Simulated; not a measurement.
# BaCeO3, mode at q = (-0.5, -0.5, -0.5) of 173.1i cm⁻¹, pattern of space group no. 140: energy from the parent against largest atomic shift, fitted and tested on a withheld row

The database entry behind the starting cell is an old determination (1934), so it need not match the best structure at ambient conditions.

System: BaCeO3, mode at q = (-0.5, -0.5, -0.5) of 173.1i cm⁻¹, pattern of space group no. 140, 2 Ba, 2 Ce and 6 O in the cell. Cell as run: a = 6.262, b = 6.262, c = 6.262 Å, angles 90.0, 60.0, 60.0°, 10 atoms. From the study “BaCeO3 (Pm-3m): following an unstable mode”.

Method: DFT PBEsol+U, scalar-relativistic, plane waves, PAW. Settings shared by all rows: cutoff 420 eV. Each path keeps the symmetry of its pattern, so a lower phase may lie along a pattern not tried. Spin-orbit coupling is left out, which can matter for the heavy elements here.

Computed values, one withheld:

| largest atomic shift (Å) | energy from the parent (meV/atom) |
| --- | --- |
| 0 | 0.00 |
| 0.04 | ? |
| 0.08 | -2.23 |
| 0.14 | -6.65 |
| 0.22 | -15.42 |
| 0.32 | -28.78 |
| 0.45 | -43.74 |
| 0.6 | -44.29 |

**Question.** Fit the rows given and predict the energy from the parent at largest atomic shift = 0.04 Å.

**Law.** Measured from the parent, where it is zero, the energy is expanded in even powers of the amplitude, as for a mode whose two signs are alike. In symbols, E = c2 u² + c4 u⁴ + c6 u⁶, with energy from the parent in meV/atom.

**Fit.** Least squares on 6 rows gives c2 = -352.863, c4 = 724.262 and c6 = -238.432.

| largest atomic shift (Å) | computed | fit | computed − fit |
| --- | --- | --- | --- |
| 0.08 | -2.23 | -2.229 | -0.001 |
| 0.14 | -6.65 | -6.640 | -0.010 |
| 0.22 | -15.42 | -15.409 | -0.011 |
| 0.32 | -28.78 | -28.795 | 0.015 |
| 0.45 | -43.74 | -43.735 | -0.005 |
| 0.6 | -44.29 | -44.291 | 0.001 |

The quadratic term is negative, so the parent is unstable along this mode; the fit's minimum lies at u = 0.532 Å, 47.3 meV/atom down.

**Prediction.** At largest atomic shift = 0.04 Å the law predicts -0.563 meV/atom. The computed value is -0.56 meV/atom, within one unit of its last digit of the prediction. The row lies between zero, where the law vanishes, and the first fitted row, so this is an interpolation. The miss is of the size of the rounding of the printed values.

Measured cost of this study's runs, whether or not they are used above (PBEsol+U, BaCeO3, k-mesh 4×4×4, cutoff 420 eV), all on 8 threads of AMD EPYC 7R43 (Zen 3), shared host:

| run | atoms | q-mesh | runs | wall time |
| --- | --- | --- | --- | --- |
| SCF | 5 | – | 1 | 1.5 s |
| cell relaxation | 5 | – | 3 | 1.8 to 5 s each |
| DFPT phonons | 5 | – | 1 | 18 s |
| DFPT phonons | 5 | 4×4×4 | 1 | 2.4 min |
| SCF | 10 | – | 8 | 3.2 to 4.9 s each |

[Hosts, paths, dates, database ids (printed as entryN), source tags and the programs' standing remarks are cut or masked in the printed files.]
